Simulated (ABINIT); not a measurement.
## Beyond one shot: LaAlH6 (R-3m)

How far does self-consistency move the gap of LaAlH6 (R-3m)?

Program: ABINIT 10.8.3. Level of theory: PBEsol and many-body steps on it, plane waves. Results are calculated unless marked as measured.

Report form: the programs' logs are mostly left out.

### 1. Starting point

It takes space group R-3m (No. 166, trigonal). Conventional cell: a = 6.516 Å, b = 6.516 Å, c = 6.291 Å, α = 90.00°, β = 90.00°, γ = 120.00°. La has 12 H at 2.44 Å nearest. Nearest to Al lie 6 H at 1.72 Å. Nearest to H lie 1 Al at 1.72 Å and 5 H at 2.29 to 2.44 Å and 2 La at 2.44 Å. Farther neighbours are not listed.

The cell and positions are those that the Materials Project relaxed with its own functionals (PBE, PBE+U or r2SCAN), kept fixed. Spin-orbit coupling is left out unless a step names it.

### 2. Empty states on the mesh, 2×2×2 mesh, 67 bands

This step: ABINIT 10.8.3; DFT, PBEsol, plane waves, norm-conserving pseudopotentials.

The sums over transitions need many empty states on a uniform mesh; this step solves for them.

run.abi

```
acell 3*1.0 Angstrom
rprim 
  3.258000458606 1.881007441796 2.097130288200
  -3.258000458606 1.881007441796 2.097130288200
  -0.000000000000 -3.762014883593 2.097130288200
ntypat 3
znucl 57 13 1
natom 8
typat 1 2 3 3 3 3 3 3
xred 
  0.500000000000 0.500000000000 0.500000000000
  0.000000000000 0.000000000000 0.000000000000
  0.939950120000 0.291822870000 0.291822870000
  0.291822870000 0.939950120000 0.291822870000
  0.291822870000 0.291822870000 0.939950120000
  0.060049880000 0.708177130000 0.708177130000
  0.708177130000 0.060049880000 0.708177130000
  0.708177130000 0.708177130000 0.060049880000
pp_dirpath "pseudos"
pseudos "La.upf, Al.upf, H.upf"
ecut 50
ngkpt 2 2 2
nshiftk 1
shiftk 0 0 0
kptopt 1
chksymbreak 0
iscf -2
irdden 1
istwfk *1
nband 67
nbdbuf 6
tolwfr 1e-09
nstep 60
prtvol 0
indata_prefix "in"
outdata_prefix "out"
tmpdata_prefix "tmp"
```

On the command line:

```
> OMP_NUM_THREADS=1 mpirun -n 4 abinit run.abi > log
```

The job ended after 27 s (4 MPI ranks of Intel Xeon Platinum 8223CL at 3.00GHz (Skylake/Cascade Lake), shared host; peak memory 0.39 GiB; 1.8 min of CPU time).

Numbers from this step:

```
gap                                                           : 2.302 eV
k of the valence top                                          : 0.5, 0, 0
k of the conduction bottom                                    : 0, 0, 0
least direct gap                                              : 3.039 eV
k points computed                                             : 4
lowest point of the top converged band, above the valence top : 33.45 eV
```

On this mesh the gap is 2.302 eV.

The density comes from a self-consistent run that is not shown.

### 3. Screening, 2×2×2 mesh, 61 bands, screening to 106.1 eV

The RPA dielectric matrix is built and inverted for each q.

This step: RPA screening on PBEsol, plane waves, norm-conserving pseudopotentials.

Changes to run.abi since step 2:

```diff
@@ -26,10 +26,11 @@
 chksymbreak 0
-iscf -2
-irdden 1
 istwfk *1
-nband 67
-nbdbuf 6
-tolwfr 1e-09
-nstep 60
-prtvol 0
+occopt 1
+irdwfk 1
+optdriver 3
+nband 61
+ecuteps 3.9
+inclvkb 2
+awtr 1
+symchi 1
 indata_prefix "in"
```

Elapsed: 11 s, on 4 MPI ranks; peak memory 0.93 GiB.

Numbers from this step:

```yaml
eps_infinity_with_local_fields_on_this_mesh_along_the_program_s_q_direction: 8.108
the_same_without_local_fields: 8.996
plasma_frequency: 18.91 eV
plane_waves_in_the_screening_matrix: 207
```

Local fields lower ε∞ by 10 %. On a Γ-centred mesh this coarse the value itself is usually too large, while a short band sum pulls it down.

### 4. G0W0

The self-energy is evaluated for the states that the input lists, and the levels follow from it, in one-shot runs by the linearised quasiparticle equation.

This step: G0W0 on PBEsol, plane waves, norm-conserving pseudopotentials.

Changes to run.abi since step 3:

```diff
@@ -29,8 +29,19 @@
 irdwfk 1
-optdriver 3
+optdriver 4
 nband 61
+gwcalctyp 0
+ecutsigx 50
+symsigma 1
+nkptgw 3
+kptgw 
+  0.5000000000 0.0000000000 0.0000000000
+  0.0000000000 0.0000000000 0.0000000000
+  0.5000000000 0.5000000000 0.0000000000
+bdgw 
+  9 12
+  8 12
+  9 12
 ecuteps 3.9
-inclvkb 2
-awtr 1
-symchi 1
+irdscr 1
+ppmodel 1
 indata_prefix "in"
```

Run time: 8.2 s. Hardware: 4 MPI ranks; peak memory 0.64 GiB.

This step gave:

* G0W0 gap on the points computed: 3.302 eV
* starting gap on the mesh: 2.302 eV
* k of the valence top: 0.5, 0, 0
* k of the conduction bottom: 0.5, 0.5, 0
* Z at the valence top: 0.781
* Z at the conduction bottom: 0.806
* least direct G0W0 gap on the computed points: 3.976 eV

The gap on the mesh goes from 2.30 eV to 3.30 eV, a correction of +1.00 eV.

### 5. evGW0, cycle 1

This step: evGW0 on PBEsol, plane waves, norm-conserving pseudopotentials.

Changes to run.abi since step 4:

```diff
@@ -31,14 +31,16 @@
 nband 61
-gwcalctyp 0
+gwcalctyp 10
 ecutsigx 50
 symsigma 1
-nkptgw 3
+nkptgw 4
 kptgw 
+  0.0000000000 0.0000000000 0.0000000000
   0.5000000000 0.0000000000 0.0000000000
-  0.0000000000 0.0000000000 0.0000000000
   0.5000000000 0.5000000000 0.0000000000
+  0.5000000000 0.5000000000 0.5000000000
 bdgw 
-  9 12
-  8 12
-  9 12
+  1 15
+  1 15
+  1 15
+  1 15
 ecuteps 3.9
```

The job ended after 22 s (4 MPI ranks; peak memory 1.2 GiB).

Numbers from this step:

```yaml
quasiparticle_gap_on_the_mesh: 3.527 eV
gap_of_the_density_functional_on_the_mesh: 2.302 eV
k_of_the_valence_top: 0.5, 0, 0
k_of_the_conduction_bottom: 0.5, 0.5, 0
z_at_the_valence_top: 0.781
z_at_the_conduction_bottom: 0.806
least_direct_quasiparticle_gap_on_the_computed_points: 4.2 eV
```

Against G0W0 in ABINIT (2×2×2 mesh, 61 bands, screening to 106.1 eV, Godby-Needs plasmon pole), the gap moves by +0.225 eV. This first cycle still uses the starting levels; it takes the full correction, at all points of the mesh, and its linearised value is 3.302 eV.

### 6. evGW0, cycle 2

The corrected levels of the last cycle go back in.

Changes to run.abi since step 5:

```diff
@@ -48,2 +48,3 @@
 ppmodel 1
+irdqps 1
 indata_prefix "in"
```

The job ended after 23 s (4 MPI ranks; peak memory 1.2 GiB).

Numbers from this step:

| Quantity | Value |
| --- | --- |
| quasiparticle gap on the mesh | 3.449 eV |
| gap of the density functional on the mesh | 2.302 eV |
| k of the valence top | 0.5, 0, 0 |
| k of the conduction bottom | 0.5, 0.5, 0 |
| least direct quasiparticle gap on the computed points | 4.13 eV |

Against the cycle before, the gap moves by −0.078 eV.

### 7. evGW0, cycle 3

run.abi is that of step 6.

It took 29 s on 4 MPI ranks; peak memory 1.1 GiB; 1.9 min of CPU time.

Numbers from this step:

```yaml
quasiparticle_gap_on_the_mesh: 3.448 eV
gap_of_the_density_functional_on_the_mesh: 2.302 eV
k_of_the_valence_top: 0.5, 0, 0
k_of_the_conduction_bottom: 0.5, 0.5, 0
least_direct_quasiparticle_gap_on_the_computed_points: 4.127 eV
```

Against the cycle before, the gap moves by −0.001 eV.

### 8. Screening, 2×2×2 mesh, 61 bands, screening to 106.1 eV

This step: RPA screening on PBEsol, plane waves, norm-conserving pseudopotentials.

Changes to run.abi since step 7:

```diff
@@ -29,22 +29,13 @@
 irdwfk 1
-optdriver 4
+optdriver 3
 nband 61
+ecuteps 3.9
+inclvkb 2
+awtr 1
+symchi 1
 gwcalctyp 10
-ecutsigx 50
-symsigma 1
-nkptgw 4
-kptgw 
-  0.0000000000 0.0000000000 0.0000000000
-  0.5000000000 0.0000000000 0.0000000000
-  0.5000000000 0.5000000000 0.0000000000
-  0.5000000000 0.5000000000 0.5000000000
-bdgw 
-  1 15
-  1 15
-  1 15
-  1 15
-ecuteps 3.9
-irdscr 1
-ppmodel 1
-irdqps 1
+mbpt_sciss 2.002 eV
+nqptdm 1
+qptdm 
+  0 0 0
 indata_prefix "in"
```

It took 8.4 s on 4 MPI ranks; peak memory 0.81 GiB.

Numbers from this step:

```yaml
eps_infinity_with_local_fields_on_this_mesh_along_the_program_s_q_direction: 6.157
the_same_without_local_fields: 6.660
plasma_frequency: 18.91 eV
plane_waves_in_the_screening_matrix: 207
```

This screening uses the functional's bands under a rigid shift, the mean opening of the cycle before.

### 9. Screening, 2×2×2 mesh, 61 bands, screening to 106.1 eV

This step: RPA screening on PBEsol from quasiparticle energies, plane waves, norm-conserving pseudopotentials.

Changes to run.abi since step 8:

```diff
@@ -35,7 +35,9 @@
 symchi 1
+irdqps 1
 gwcalctyp 10
-mbpt_sciss 2.002 eV
-nqptdm 1
+nqptdm 3
 qptdm 
-  0 0 0
+  0.5000000000 0.0000000000 0.0000000000
+  0.5000000000 0.5000000000 0.0000000000
+  0.5000000000 0.5000000000 0.5000000000
 indata_prefix "in"
```

mrgscr.stdin

```
2
merged
q0_SCR
out_SCR
1
```

On the command line:

```
> OMP_NUM_THREADS=1 mpirun -n 4 abinit run.abi > log; mrgscr < mrgscr.stdin
```

Wall time 6.1 s (4 MPI ranks); peak memory 0.41 GiB.

This step gave:

| Item | Value |
| --- | --- |
| plasma frequency | 18.91 eV |
| plane waves in the screening matrix | 207 |

This screening reads the quasiparticle levels of the cycle before.

### 10. evGW, cycle 1

This step: evGW on PBEsol, plane waves, norm-conserving pseudopotentials.

Changes to run.abi since step 9:

```diff
@@ -29,12 +29,10 @@
 irdwfk 1
-optdriver 3
+optdriver 4
 nband 61
-ecuteps 3.9
-inclvkb 2
-awtr 1
-symchi 1
-irdqps 1
 gwcalctyp 10
-nqptdm 3
-qptdm 
+ecutsigx 50
+symsigma 1
+nkptgw 4
+kptgw 
+  0.0000000000 0.0000000000 0.0000000000
   0.5000000000 0.0000000000 0.0000000000
@@ -42,2 +40,11 @@
   0.5000000000 0.5000000000 0.5000000000
+bdgw 
+  1 15
+  1 15
+  1 15
+  1 15
+ecuteps 3.9
+irdscr 1
+ppmodel 1
+irdqps 1
 indata_prefix "in"
```

On the command line:

```
> OMP_NUM_THREADS=1 mpirun -n 4 abinit run.abi > log
```

Run time: 24 s. Hardware: 4 MPI ranks; peak memory 1.2 GiB; 93 s of CPU time.

This step gave:

* quasiparticle gap on the mesh: 3.702 eV
* gap of the density functional on the mesh: 2.302 eV
* k of the valence top: 0.5, 0, 0
* k of the conduction bottom: 0.5, 0.5, 0
* least direct quasiparticle gap on the computed points: 4.393 eV

Against G0W0 in ABINIT (2×2×2 mesh, 61 bands, screening to 106.1 eV, Godby-Needs plasmon pole), the gap moves by +0.400 eV.

### 11. Screening, 2×2×2 mesh, 61 bands, screening to 106.1 eV

This step: RPA screening on PBEsol, plane waves, norm-conserving pseudopotentials.

Changes to run.abi since step 10:

```diff
@@ -29,22 +29,13 @@
 irdwfk 1
-optdriver 4
+optdriver 3
 nband 61
+ecuteps 3.9
+inclvkb 2
+awtr 1
+symchi 1
 gwcalctyp 10
-ecutsigx 50
-symsigma 1
-nkptgw 4
-kptgw 
-  0.0000000000 0.0000000000 0.0000000000
-  0.5000000000 0.0000000000 0.0000000000
-  0.5000000000 0.5000000000 0.0000000000
-  0.5000000000 0.5000000000 0.5000000000
-bdgw 
-  1 15
-  1 15
-  1 15
-  1 15
-ecuteps 3.9
-irdscr 1
-ppmodel 1
-irdqps 1
+mbpt_sciss 2.353 eV
+nqptdm 1
+qptdm 
+  0 0 0
 indata_prefix "in"
```

Elapsed: 8.3 s, on 4 MPI ranks; peak memory 1.1 GiB.

This step gave:

```
ε∞ with local fields, on this mesh, along the program's q direction : 5.929
the same without local fields                                       : 6.395
plasma frequency                                                    : 18.91 eV
plane waves in the screening matrix                                 : 207
```

This screening uses the functional's bands under a rigid shift, the mean opening of the cycle before.

### 12. Screening, 2×2×2 mesh, 61 bands, screening to 106.1 eV

This step: RPA screening on PBEsol from quasiparticle energies, plane waves, norm-conserving pseudopotentials.

Changes to run.abi since step 11:

```diff
@@ -35,7 +35,9 @@
 symchi 1
+irdqps 1
 gwcalctyp 10
-mbpt_sciss 2.353 eV
-nqptdm 1
+nqptdm 3
 qptdm 
-  0 0 0
+  0.5000000000 0.0000000000 0.0000000000
+  0.5000000000 0.5000000000 0.0000000000
+  0.5000000000 0.5000000000 0.5000000000
 indata_prefix "in"
```

mrgscr.stdin is that of step 9.

On the command line:

```
> OMP_NUM_THREADS=1 mpirun -n 4 abinit run.abi > log; mrgscr < mrgscr.stdin
```

Run time: 7 s. Hardware: 4 MPI ranks; peak memory 0.64 GiB.

Numbers from this step:

```yaml
plasma_frequency: 18.91 eV
plane_waves_in_the_screening_matrix: 207
```

This screening reads the quasiparticle levels of the cycle before.

### 13. evGW, cycle 2

This step: evGW on PBEsol, plane waves, norm-conserving pseudopotentials.

Changes to run.abi since step 12:

```diff
@@ -29,12 +29,10 @@
 irdwfk 1
-optdriver 3
+optdriver 4
 nband 61
-ecuteps 3.9
-inclvkb 2
-awtr 1
-symchi 1
-irdqps 1
 gwcalctyp 10
-nqptdm 3
-qptdm 
+ecutsigx 50
+symsigma 1
+nkptgw 4
+kptgw 
+  0.0000000000 0.0000000000 0.0000000000
   0.5000000000 0.0000000000 0.0000000000
@@ -42,2 +40,11 @@
   0.5000000000 0.5000000000 0.5000000000
+bdgw 
+  1 15
+  1 15
+  1 15
+  1 15
+ecuteps 3.9
+irdscr 1
+ppmodel 1
+irdqps 1
 indata_prefix "in"
```

On the command line:

```
> OMP_NUM_THREADS=1 mpirun -n 4 abinit run.abi > log
```

Wall time 23 s (4 MPI ranks); peak memory 1.2 GiB; 89 s of CPU time.

This step gave:

* quasiparticle gap on the mesh: 3.724 eV
* gap of the density functional on the mesh: 2.302 eV
* k of the valence top: 0.5, 0, 0
* k of the conduction bottom: 0.5, 0.5, 0
* least direct quasiparticle gap on the computed points: 4.417 eV

Against the cycle before, the gap moves by +0.022 eV.

### 14. Screening, 2×2×2 mesh, 61 bands, screening to 106.1 eV

This step: RPA screening on PBEsol, plane waves, norm-conserving pseudopotentials.

Changes to run.abi since step 13:

```diff
@@ -29,22 +29,13 @@
 irdwfk 1
-optdriver 4
+optdriver 3
 nband 61
+ecuteps 3.9
+inclvkb 2
+awtr 1
+symchi 1
 gwcalctyp 10
-ecutsigx 50
-symsigma 1
-nkptgw 4
-kptgw 
-  0.0000000000 0.0000000000 0.0000000000
-  0.5000000000 0.0000000000 0.0000000000
-  0.5000000000 0.5000000000 0.0000000000
-  0.5000000000 0.5000000000 0.5000000000
-bdgw 
-  1 15
-  1 15
-  1 15
-  1 15
-ecuteps 3.9
-irdscr 1
-ppmodel 1
-irdqps 1
+mbpt_sciss 2.384 eV
+nqptdm 1
+qptdm 
+  0 0 0
 indata_prefix "in"
```

The job ended after 9.4 s (4 MPI ranks; peak memory 1.2 GiB).

Numbers from this step:

- ε∞ with local fields, on this mesh, along the program's q direction: 5.910
- the same without local fields: 6.373
- plasma frequency: 18.91 eV
- plane waves in the screening matrix: 207

This screening uses the functional's bands under a rigid shift, the mean opening of the cycle before.

### 15. Screening, 2×2×2 mesh, 61 bands, screening to 106.1 eV

This step: RPA screening on PBEsol from quasiparticle energies, plane waves, norm-conserving pseudopotentials.

Changes to run.abi since step 14:

```diff
@@ -35,7 +35,9 @@
 symchi 1
+irdqps 1
 gwcalctyp 10
-mbpt_sciss 2.384 eV
-nqptdm 1
+nqptdm 3
 qptdm 
-  0 0 0
+  0.5000000000 0.0000000000 0.0000000000
+  0.5000000000 0.5000000000 0.0000000000
+  0.5000000000 0.5000000000 0.5000000000
 indata_prefix "in"
```

mrgscr.stdin is that of step 12.

On the command line:

```
> OMP_NUM_THREADS=1 mpirun -n 4 abinit run.abi > log; mrgscr < mrgscr.stdin
```

Wall time 8.4 s (4 MPI ranks); peak memory 0.62 GiB; 33 s of CPU time.

Numbers from this step:

```yaml
plasma_frequency: 18.91 eV
plane_waves_in_the_screening_matrix: 207
```

This screening reads the quasiparticle levels of the cycle before.

### 16. evGW, cycle 3

This step: evGW on PBEsol, plane waves, norm-conserving pseudopotentials.

Changes to run.abi since step 15:

```diff
@@ -29,12 +29,10 @@
 irdwfk 1
-optdriver 3
+optdriver 4
 nband 61
-ecuteps 3.9
-inclvkb 2
-awtr 1
-symchi 1
-irdqps 1
 gwcalctyp 10
-nqptdm 3
-qptdm 
+ecutsigx 50
+symsigma 1
+nkptgw 4
+kptgw 
+  0.0000000000 0.0000000000 0.0000000000
   0.5000000000 0.0000000000 0.0000000000
@@ -42,2 +40,11 @@
   0.5000000000 0.5000000000 0.5000000000
+bdgw 
+  1 15
+  1 15
+  1 15
+  1 15
+ecuteps 3.9
+irdscr 1
+ppmodel 1
+irdqps 1
 indata_prefix "in"
```

On the command line:

```
> OMP_NUM_THREADS=1 mpirun -n 4 abinit run.abi > log
```

Wall time 29 s (4 MPI ranks); peak memory 1.1 GiB.

This step gave:

- quasiparticle gap on the mesh: 3.727 eV
- gap of the density functional on the mesh: 2.302 eV
- k of the valence top: 0.5, 0, 0
- k of the conduction bottom: 0.5, 0.5, 0
- least direct quasiparticle gap on the computed points: 4.419 eV

Against the cycle before, the gap moves by +0.003 eV.

### 17. The runs together

Times are wall times on 4 MPI ranks of Intel Xeon Platinum 8223CL at 3.00GHz (Skylake/Cascade Lake), shared host, good to a factor of about two. A run's time includes the screening step that it read.

```
           run   mesh  bands  screening cutoff (eV)  DFT gap (eV)  gap on the mesh (eV)  direct (eV)  ε∞ used  time
          G0W0  2×2×2     61                  106.1         2.302                 3.302        3.976     8.11  19 s
evGW0, cycle 1  2×2×2     61                  106.1         2.302                 3.527        4.200     8.11  32 s
evGW0, cycle 2  2×2×2     61                  106.1         2.302                 3.449        4.130     8.11  34 s
evGW0, cycle 3  2×2×2     61                  106.1         2.302                 3.448        4.127     8.11  40 s
 evGW, cycle 1  2×2×2     61                  106.1         2.302                 3.702        4.393     6.16  38 s
 evGW, cycle 2  2×2×2     61                  106.1         2.302                 3.724        4.417     5.93  38 s
 evGW, cycle 3  2×2×2     61                  106.1         2.302                 3.727        4.419     5.91  47 s
```

### 18. Outcome

| Item | Value |
| --- | --- |
| G0W0 | 3.302 eV |
| evGW0, cycle 1 | 3.527 eV |
| evGW0, cycle 2 | 3.449 eV |
| evGW0, cycle 3 | 3.448 eV |
| evGW, cycle 1 | 3.702 eV |
| evGW, cycle 2 | 3.724 eV |
| evGW, cycle 3 | 3.727 eV |
| known limits | not at the basis limit; no spin-orbit coupling; coarse k mesh |

In words: Only the bands that the input lists are updated; the others, empty or deep, keep the functional's energies or take a rigid shift. The evGW loop starts from the last levels of evGW0, so its cycles and time come on top of those. evGW0 ends at 3.45 eV, +0.15 eV from G0W0, after 3 cycles that took 74 s beside the first screening; the last moved the gap by 0.001 eV. evGW ends at 3.73 eV, +0.42 eV from G0W0, after 3 cycles that took 2 min beside the first screening; the last moved the gap by 0.003 eV. The first cycle of evGW0 takes the full correction, without the factor Z, so it overshoots the one-shot value. Bands and cutoff are finite, so the gap is not at the basis limit. The miss can reach some tenths of an eV and take either sign; the mesh is an error of its own. The 2×2×2 mesh is coarse for this cell, which bears on the long-range parts of exchange and screening. In the updated screening the q = 0 part is built from Kohn-Sham bands under a rigid shift, the other q from the quasiparticle levels. The many-body steps are scalar-relativistic: spin-orbit coupling is not in them.

[Paths, hosts, dates, memory and timing lines, banners, echoed tables and standing remarks are left out of the program output.]

[Logs are printed without paths, hosts, clocks, repeated set-up lines and the standing remarks that a program may print on its own settings, such as how far it seeks lower states.]

[Runs of the session that timed out or met a known fault of the program may be left out.]

[Hosts, paths, dates, database ids (printed as entryN), source tags and the programs' standing remarks are cut or masked in the printed files.]

[G0W0 gaps are taken among the corrected bands and points alone; a level outside them can change the order at an edge.]

[Where the unnamed code stands beside ABINIT at settings called matched, ABINIT's density can come from a denser mesh and the files from another edition; pairs whose starting gaps differed by over 0.03 eV were left out, so agreement reads better than it is.]
